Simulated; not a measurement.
## Which way do the moments of CrSiTe3 point?

Aim: the direction that the moments of CrSiTe3 prefer, and how far the answer is converged.

Program: an electronic-structure code. Level of theory: PBEsol; plane-wave spin-polarised DFT, collinear, default PAW files, self-consistent single point. Results are calculated unless marked as measured.

## (1) Set-up

It takes space group R-3 (No. 148, trigonal). The conventional cell has a = 6.831 Å, b = 6.831 Å, c = 21.773 Å, α = 90.00°, β = 90.00°, γ = 120.00°. Nearest to Cr lie 6 Te at 2.79 to 2.80 Å. Nearest to Si lie 1 Si at 2.27 Å and 3 Te at 2.53 Å. Nearest to Te lie 1 Si at 2.53 Å and 2 Cr at 2.79 to 2.80 Å. Farther neighbours and most contacts between anions are not listed.

## (2) Self-consistent state

The anisotropy is taken about the ferromagnetic state from the start «ferro ++», the lowest with moments of 4 typed orders that finished; other orders were not tried. Wavevectors q are in fractions of the reciprocal vectors of the smallest cell of the crystal, not of the conventional one.

Input file input.yaml:

```yaml
crystal:
  lattice:
    - [3.4152614328, 1.9718021076, 7.2576780084]
    - [-3.4152614328, 1.9718021076, 7.2576780084]
    - [0.0, -3.9436042152, 7.2576780084]
  atoms:
    - { symbol: Cr, position: [0.6661873, 0.6661873, 0.6661873], spin: 3.0 }
    - { symbol: Cr, position: [0.3338127, 0.3338127, 0.3338127], spin: 3.0 }
    - { symbol: Si, position: [0.05220242, 0.05220242, 0.05220242] }
    - { symbol: Si, position: [0.94779758, 0.94779758, 0.94779758] }
    - { symbol: Te, position: [0.72118351, 0.07765044, 0.43974779] }
    - { symbol: Te, position: [0.43974779, 0.72118351, 0.07765044] }
    - { symbol: Te, position: [0.07765044, 0.43974779, 0.72118351] }
    - { symbol: Te, position: [0.92234956, 0.56025221, 0.27881649] }
    - { symbol: Te, position: [0.56025221, 0.27881649, 0.92234956] }
    - { symbol: Te, position: [0.27881649, 0.92234956, 0.56025221] }
magnetization:
  spin_polarized: true
kpoints:
  mp_grid: { grid: [6, 6, 6] }
hamiltonian:
  xc: pbesol
scf:
  occupations: { method: fermi_dirac, width: 0.05 }
  lower_state_search: "off"
checkpoint:
  write: ground.run
  compress: false
  write_wavefunctions: false
  write_every: 100000
```

On the command line:

```sh
$ dft run input.yaml --threads 8 --pin off --max-ram 15360MiB --backend cpu --events-out ev --progress --plain --runs-dir out
```

Numbers of over 12 decimals in the logs are rounded to 6 here.

Output:

```text
Engine: dft, aarch64-unknown-linux-gnu
Pseudopotentials: kind: paw
Pseudopotential: Cr, paw, valence charge 14, recommended cutoff 420 eV (normal), Cr.paw
Pseudopotential: Si, paw, valence charge 4, recommended cutoff 420 eV (normal), Si.paw
Pseudopotential: Te, paw, valence charge 16, recommended cutoff 420 eV (normal), Te.paw
Functional definition: PBEsol
  exchange = pbesol_x
  correlation = pbesol_c
Crystal: 10 atoms, lattice volume = 293.249 Å³
Basis set: ecut = 420 eV, 5713 PW (Γ)
Bands: 83, of which v1, the nominal top of the filled ones, is band 66 counted from 1 (65 counted from 0)
Symmetry: 6 space group operations
Space group: R-3 (ITA 148), of the structure as read, at distance tolerance 6.6e-5 Å
Magnetic group: BNS 148.17 (UNI 1247), of the structure as read, at distance tolerance 6.6e-5 Å
k-points: 40 of 216
Non-local potential: Cr, projectors of the file, l = 0: 3, l = 1: 2, l = 2: 3, l = 3: 1
Non-local potential: Si, projectors of the file, l = 0: 2, l = 1: 2, l = 2: 2
Non-local potential: Te, projectors of the file, l = 0: 2, l = 1: 2, l = 2: 2, l = 3: 2
PAW form: soft (Blöchl's): semilocal exchange-correlation on the pseudo side does not see the compensation charge
PAW frozen core: Cr, regenerated for the run's functional, and the local potential with it (the file was generated under x = pbe(κ = 0.804, μ = 0.219515), c = pbe(β = 0.066725))
PAW frozen core: Si, regenerated for the run's functional, and the local potential with it (the file was generated under x = pbe(κ = 0.804, μ = 0.219515), c = pbe(β = 0.066725))
PAW frozen core: Te, regenerated for the run's functional, and the local potential with it (the file was generated under x = pbe(κ = 0.804, μ = 0.219515), c = pbe(β = 0.066725))
PAW one-centre angular grid: Cr, 590 points (default); XC on 64 Gauss nodes
PAW one-centre angular grid: Si, 110 points (default); XC on 64 Gauss nodes
PAW one-centre angular grid: Te, 590 points (default); XC on 64 Gauss nodes
Initial density: superposition of atomic densities (chi_scale 0.1, normalization cell)
Starting moments: Σ|m| = 6 μB on 2 of 10 sites
Initial wavefunctions: pseudopotential atomic-orbital guess
Functional: x = pbesol(κ = 0.804, μ = 0.123457), c = pbesol(β = 0.046)
SCF iter   1: F=—  HF=-49354.617962 eV  |F-HF|=—  |Δ(HF+E_count)|=         —  Δρ=5.37e-2 (↑5.37e-2 ↓3.53e-2)  dr2=2.98e1  dr2_m=3.98e-1  M=5.111 μB ∫|m|=5.851 μB  β_m=0.30  ethr=3.10e-3  ⟨swp⟩=7.6  Hψ=27221  notcnv=0  defer=13
preconditioner: auto → Kerker (q_TF=auto, 2.388 Å⁻¹)  [metal: Δε(μ)=0.005 eV  Ē_g=7.893 eV  σ=0.050 eV  W_gap=0.02  n_scr=64 (ndim 8)  ℏωp=16.2 eV  f_vac=0.045  D(μ)=6.38/eV (n_scr^D=34)]
spin=Collinear: Kerker preconditioning applied to the charge; magnetization (m = ρ↑ − ρ↓) channel mixes plain (no charge-response kernel on spin).
SCF iter   2: F=—  HF=-49351.743625 eV  |F-HF|=—  |Δ(HF+E_count)|=    2.87e0  Δρ=2.59e-2 (↑2.59e-2 ↓1.45e-2)  dr2=2.40e0  dr2_m=7.40e-1  M=5.998 μB ∫|m|=7.311 μB  β_m=0.30  ethr=3.10e-3  ⟨swp⟩=3.3  Hψ=14928  notcnv=0  defer=429
Mixer restart at iter 2: flushing history
preconditioner: auto → Resta (q_TF=auto, 2.388 Å⁻¹)  ε∞=5.7  [insulator: Δε(μ)=0.339 eV  Ē_g=7.463 eV  σ=0.050 eV  W_gap=0.93  n_scr=64 (ndim 8)  ℏωp=16.2 eV  f_vac=0.049  D(μ)=0.12/eV (n_scr^D=0)  ε∞_Penn≈5.7]
spin=Collinear: Resta preconditioning applied to the charge; magnetization (m = ρ↑ − ρ↓) channel mixes plain (no charge-response kernel on spin).
spin-set hold released at iteration 2 (the charge has settled, or the pull on large starting moments outlasts its swing): the magnetisation degrees of freedom join the quasi-Newton model from the next iteration; the mixer history was flushed
SCF iter   3: F=—  HF=-49351.594006 eV  |F-HF|=—  |Δ(HF+E_count)|=   1.50e-1  Δρ=1.49e-2 (↑1.11e-2 ↓1.49e-2)  dr2=1.07e0  dr2_m=2.52e-1  M=5.999 μB ∫|m|=7.274 μB  β_m=0.40  ethr=1.82e-3  ⟨swp⟩=2.9  Hψ=8998  notcnv=0  defer=417
SCF iter   4: F=—  HF=-49351.566091 eV  |F-HF|=—  |Δ(HF+E_count)|=   2.79e-2  Δρ=1.32e-2 (↑1.32e-2 ↓7.49e-3)  dr2=5.65e-1  dr2_m=2.02e-1  M=6.000 μB ∫|m|=7.486 μB  β_m=0.61  ethr=8.09e-4  ⟨swp⟩=2.2  Hψ=7810  notcnv=0  defer=417
SCF iter   5: F=—  HF=-49351.560521 eV  |F-HF|=—  |Δ(HF+E_count)|=   5.57e-3  Δρ=2.71e-3 (↑2.71e-3 ↓8.69e-4)  dr2=4.89e-2  dr2_m=2.94e-3  M=6.000 μB ∫|m|=7.659 μB  β_m=0.75  ethr=4.28e-4  ⟨swp⟩=3.0  Hψ=10338  notcnv=0  defer=446
SCF iter   6: F=—  HF=-49351.559024 eV  |F-HF|=—  |Δ(HF+E_count)|=   1.50e-3  Δρ=3.08e-4 (↑3.08e-4 ↓2.92e-4)  dr2=1.22e-3  dr2_m=7.67e-5  M=6.000 μB ∫|m|=7.666 μB  β_m=0.87  ethr=3.70e-5  ⟨swp⟩=2.0  Hψ=7395  notcnv=0  defer=467
SCF iter   7: F=—  HF=-49351.559906 eV  |F-HF|=—  |Δ(HF+E_count)|=   8.82e-4  Δρ=2.53e-4 (↑2.53e-4 ↓1.41e-4)  dr2=5.32e-4  dr2_m=1.32e-5  M=6.000 μB ∫|m|=7.679 μB  β_m=0.94  ethr=9.23e-7  ⟨swp⟩=2.0  Hψ=8405  notcnv=0  defer=467
SCF iter   8: F=—  HF=-49351.559990 eV  |F-HF|=—  |Δ(HF+E_count)|=   8.43e-5  Δρ=8.88e-5 (↑8.88e-5 ↓3.81e-5)  dr2=6.04e-5  dr2_m=2.03e-6  M=6.000 μB ∫|m|=7.687 μB  β_m=0.90  ethr=4.03e-7  ⟨swp⟩=2.0  Hψ=7675  notcnv=0  defer=467
SCF iter   9: F=—  HF=-49351.559886 eV  |F-HF|=—  |Δ(HF+E_count)|=   1.04e-4  Δρ=2.93e-5 (↑2.93e-5 ↓1.75e-5)  dr2=9.80e-6  dr2_m=1.10e-7  M=6.000 μB ∫|m|=7.687 μB  β_m=0.95  ethr=4.58e-8  ⟨swp⟩=2.0  Hψ=7333  notcnv=0  defer=467
SCF iter  10: F=—  HF=-49351.559887 eV  |F-HF|=—  |Δ(HF+E_count)|=   1.14e-6  Δρ=8.42e-6 (↑8.42e-6 ↓2.19e-6)  dr2=4.08e-7  dr2_m=3.75e-8  M=6.000 μB ∫|m|=7.686 μB  β_m=0.97  ethr=7.42e-9  ⟨swp⟩=2.0  Hψ=7580  notcnv=0  defer=467
SCF iter  11: F=-49351.559888 eV  HF=-49351.559888 eV  |F-HF|=4.82e-9  |Δ(HF+E_count)|=   1.06e-7  Δρ=7.52e-7 (↑7.52e-7 ↓6.93e-7)  dr2=1.20e-8  dr2_m=1.23e-10  M=6.000 μB ∫|m|=7.686 μB  ethr=7.58e-11  ⟨swp⟩=3.0  Hψ=14209  notcnv=0
SCF 1 converged in 11 iterations: F = -49351.559888 eV  dr2 = 1.20e-8
[...]
SCF converged after 11 iterations
Magnetization: 5.9999 μB (69.0000 up, 63.0000 down)
Absolute magnetization: 7.6978 μB (∫|ρ↑−ρ↓|, with the PAW one-centre terms)
Spin contamination: 0.3518 ħ² per cell (⟨S²⟩ above its minimum at these occupations)
Per-site moments (μB) at R_I (Å): [(3.067187, 1.152251), (3.067187, 1.152251), (0.022761, 0.937699), (0.022761, 0.937699), (-0.066716, 1.041643), (-0.066716, 1.041643), (-0.066716, 1.041643), (-0.066716, 1.041643), (-0.066716, 1.041643), (-0.066716, 1.041643)]
Free energy (F): -49351.559888 eV
Harris-Foulkes:  -49351.559888 eV  (|F-HF|=4.82e-9)
Internal energy: -49351.559607 eV  (E = F + TS)
E sigma→0 (E₀):  -49351.559747 eV
Entropy (-TS):   -0.000281 eV (-0.028 meV/atom)
Fermi energy:    7.844120 eV
--- Per-component energies (eV) ---
  E_band       = -2221.437364
  E_kinetic    = 1845.433809
  E_local      = -13780.112449  (includes V_loc(G=0)·N_el)
  E_nonlocal   = -1625.329799
  E_hartree    = 7590.288653
  E_xc         = -1121.950162
  E_vxc        = -1067.258853  (∫ρ·V_xc dr)
  E_paw        = -30848.064213  (= ΣΔE_a)
  E_vpaw       = -2774.750575  (= ΣTr[D̂ρ^β])
  E_aug_tail   = -0.000330  (compensation charges beyond the density's cutoff)
  E_ewald      = -11414.457127
  E_core_change = 2.632012  (= ΣΔE_core)
  E_smearing   = -0.000281  (= −TS)
  E_closure    = -0.000000  (closes the sum)
  Σ components = -49351.559888   (vs F -49351.559888, Δ=0.00e0)
```

Run time: 18 s. Hardware: 8 threads of Arm Neoverse V2, shared host; peak memory 2.3 GiB; 1.9 min of CPU time.

Site moment by atom:

```
atom  site moment (μB)
 Cr1              3.07
 Cr2              3.07
 Si3              0.02
 Si4              0.02
 Te5             -0.07
 Te6             -0.07
 Te7             -0.07
 Te8             -0.07
 Te9             -0.07
Te10             -0.07
```

## (3) Anisotropy on a 6×6×6 mesh

Without spin–orbit coupling the computed energy does not depend on the moments' direction. This run adds it in second variation and turns the moments along several directions.

input.yaml: that of step 2 with these lines changed.

```diff
@@ -6,4 +6,4 @@
   atoms:
-    - { symbol: Cr, position: [0.6661873, 0.6661873, 0.6661873], spin: 3.0 }
-    - { symbol: Cr, position: [0.3338127, 0.3338127, 0.3338127], spin: 3.0 }
+    - { symbol: Cr, position: [0.6661873, 0.6661873, 0.6661873], spin: 3.1 }
+    - { symbol: Cr, position: [0.3338127, 0.3338127, 0.3338127], spin: 3.1 }
     - { symbol: Si, position: [0.05220242, 0.05220242, 0.05220242] }
@@ -25,6 +25,8 @@
   lower_state_search: "off"
+output:
+  eigenstates:
+    nscf_kmesh: { grid: [6, 6, 6] }
+    top_band: c132
+    magnetocrystalline_anisotropy: {}
 checkpoint:
-  write: ground.run
-  compress: false
-  write_wavefunctions: false
-  write_every: 100000
+  read: ground.run
```

Output:

```text
Warning: checkpoint.read: spin seed differs: saved …, current …; the loaded state replaces the seed-built initial guess (but the starting_ns of a DFT+U solve that opens without the state's occupation matrices), so the run may converge into the producing seed's basin, or, where the symmetry group that follows from this deck's starting moments and starting_ns does not hold the saved magnetisation, lose that magnetisation at its first build. Where atoms have moved since the state was saved, this difference can also decide whether moments are moved with them. A self-consistent run of this deck without the state starts from its starting moments and, under a DFT+U term, its starting_ns
[...]
Crystal: 10 atoms, lattice volume = 293.249 Å³
Basis set: ecut = 420 eV, 5713 PW (Γ)
Bands: 83, of which v1, the nominal top of the filled ones, is band 66 counted from 1 (65 counted from 0)
Symmetry: 6 space group operations
[...]
k-points: 40 of 216
[...]
Stability of the state it starts from, as read at its close in the collinear treatment: not read negative (Ritz values of 1 − χ₀K, real part plus size of imaginary part, from 0.88 to 0.96, by its mixing steps under the symmetry group of the SCF that read it); its run was given moments
Starting moments: Σ|m| = 6.2 μB on 2 of 10 sites; this step starts from the density that it was given
[...]
iter 1 solved again at ethr=4.05e-7 eV; its pass at ethr=3.10e-3 eV (dr2=5.35e-4 eV) is discarded
SCF iter   1: F=—  HF=-49351.560004 eV  |F-HF|=—  |Δ(HF+E_count)|=         —  Δρ=8.16e-7 (↑8.16e-7 ↓8.03e-7)  dr2=1.26e-8  dr2_m=1.67e-10  M=6.000 μB ∫|m|=7.686 μB  β_m=0.30  ethr=4.05e-7  ⟨swp⟩=3.9  Hψ=44896  notcnv=0
eigensolver tolerance schedule: the retry pair's looser diagonalisation over-reported the residual by 42555.33 of it (diagonalisation noise at an unbounded share of the residual, at the tolerance the schedule requests for it); recorded, not acted on — ethr = c·dr2/N_el stays at c = 1.0e-1
[...]
SCF iter   2: F=—  HF=-49351.559888 eV  |F-HF|=—  |Δ(HF+E_count)|=   1.17e-4  Δρ=6.31e-7 (↑6.31e-7 ↓5.31e-7)  dr2=7.81e-9  dr2_m=1.13e-10  M=6.000 μB ∫|m|=7.686 μB  β_m=0.51  ethr=9.52e-12  ⟨swp⟩=8.6  Hψ=27130  notcnv=0
SCF iter   3: F=-49351.559888 eV  HF=-49351.559888 eV  |F-HF|=2.42e-9  |Δ(HF+E_count)|=   3.92e-9  Δρ=8.34e-7 (↑8.34e-7 ↓5.37e-7)  dr2=8.49e-9  dr2_m=1.01e-10  M=6.000 μB ∫|m|=7.686 μB  ethr=5.92e-12  ⟨swp⟩=1.0  Hψ=14880  notcnv=0
SCF 1 converged in 3 iterations: F = -49351.559888 eV  dr2 = 8.49e-9
[...]
NSCF: frozen V_eff on 40 k-points
Magnetocrystalline anisotropy: 0 of 40 k-points coupled
Magnetocrystalline anisotropy: 21 of 40 k-points coupled
Magnetocrystalline anisotropy: 40 of 40 k-points coupled
SCF converged after 3 iterations
Magnetization: 5.9999 μB (69.0000 up, 63.0000 down)
Absolute magnetization: 7.6978 μB (∫|ρ↑−ρ↓|, with the PAW one-centre terms)
[...]
Per-site moments (μB) at R_I (Å): [(3.067190, 1.152251), (3.067190, 1.152251), (0.022761, 0.937699), (0.022761, 0.937699), (-0.066716, 1.041643), (-0.066716, 1.041643), (-0.066716, 1.041643), (-0.066716, 1.041643), (-0.066716, 1.041643), (-0.066716, 1.041643)]
Free energy (F): -49351.559888 eV
[...]
Internal energy: -49351.559607 eV  (E = F + TS)
E sigma→0 (E₀):  -49351.559747 eV
Entropy (-TS):   -0.000281 eV (-0.028 meV/atom)
Fermi energy:    7.844112 eV
[...]
--- Band table (eV; the first three rows and the last of 80) ---
  k-point 0 ↑: bands = [... 62 lower, 6.5943, 6.6135, 6.6135, 6.7195, 7.1582, 7.5751, 7.5751, 8.6270, ... 13 higher]
  k-point 1 ↑: bands = [... 62 lower, 6.5546, 6.6235, 6.6647, 6.7492, 7.0466, 7.2271, 7.4241, 8.6525, ... 13 higher]
  k-point 2 ↑: bands = [... 62 lower, 6.3986, 6.4955, 6.7370, 6.7797, 6.9177, 6.9924, 7.2876, 8.4277, ... 13 higher]
  k-point 39 ↓: bands = [... 62 lower, 7.4946, 9.1964, 9.2253, 9.2253, 9.5006, 9.5006, 9.5584, 9.8112, ... 13 higher]
```

It took 2.1 min on 8 threads; peak memory 3.4 GiB.

Read from the output:

| Item | Value |
| --- | --- |
| free energy | -49351.5599 eV |
| gap by band count | 0.5558 eV |
| magnetization | 6.000 μB |
| symmetry operations | 6 |
| final state | ferromagnetic |
| kernel scale | 1.039 |
| Goldstone residual | 0.01360 |
| uniaxial constants K1, K2 | 0.5981, 0.001258 meV |
| K1, K2 by tetrahedra | 0.5873, 5.84e-4 meV |

Force theorem, second variation; meV a cell from the first direction. Anisotropy, by row:

```
      x        y       z  energy (meV)  energy tetrahedra (meV)  beyond first order (meV)  spread (meV)  spread tetrahedra (meV)  on atom Cr1 (meV)  on atom Cr2 (meV)  on atom Si3 (meV)  on atom Si4 (meV)  on atom Te5 (meV)
      0        0       1             0                        0                   6.88e-4             0                        0                  0                  0                  0                  0                  0
  0.866      0.5       0        0.5993                   0.5878                   6.46e-4        0.5462                   0.5597              0.155              0.155          -0.002304          -0.002304            0.07226
 0.6428    0.766       0        0.5993                   0.5878                   6.46e-4        0.5462                   0.5596              0.155              0.155          -0.002304          -0.002304             0.1034
  0.342   0.9397       0        0.5993                   0.5878                   6.46e-4        0.5462                   0.5596              0.155              0.155          -0.002304          -0.002304              0.106
 0.6124   0.3535  0.7071        0.2993                   0.2938                   8.02e-4        0.3989                   0.4042            0.07748            0.07748          -0.001154          -0.001154             0.0248
-0.6124  -0.3535  0.7071        0.2994                   0.2938                   7.99e-4        0.4114                   0.4165            0.07748            0.07748          -0.001154          -0.001154            0.04729
 0.3535   0.6124  0.7071        0.2991                   0.2935                   8.36e-4          0.46                   0.4646            0.07755            0.07755          -0.001151          -0.001151            0.04072
```

Energies count from the first direction. The columns «spread» are the scatter between sub-meshes. A cell here is the cell of the run, with 10 atoms. «Beyond first order» is the run's estimate of what its approximation leaves out. The last columns give the parts found on single atoms (the first five of 10), which need not add up to the whole.

The directions spread over 0.599 meV a cell, the easiest of those tried, (0.00, 0.00, 1.00), lying 0° from the conventional c axis. The largest of the run's measures of uncertainty (scatter between sub-meshes where computed, gap between the sums, terms beyond first order) is 0.560 meV.

(Part 1 of 2 ends here.)

[Logs and program files are shortened in this print: banners, set-up blocks, solver, clock and traceback lines can be left out without a mark of their own.]

[Logs are printed without paths, hosts, clocks, repeated set-up lines and the standing remarks that a program may print on its own settings, such as how far it seeks lower states.]

[Hosts, paths, dates, database ids (printed as entryN), source tags and the programs' standing remarks are cut or masked in the printed files.]

[Where a cell is said to come from a database of computed structures, the database is the Materials Project.]
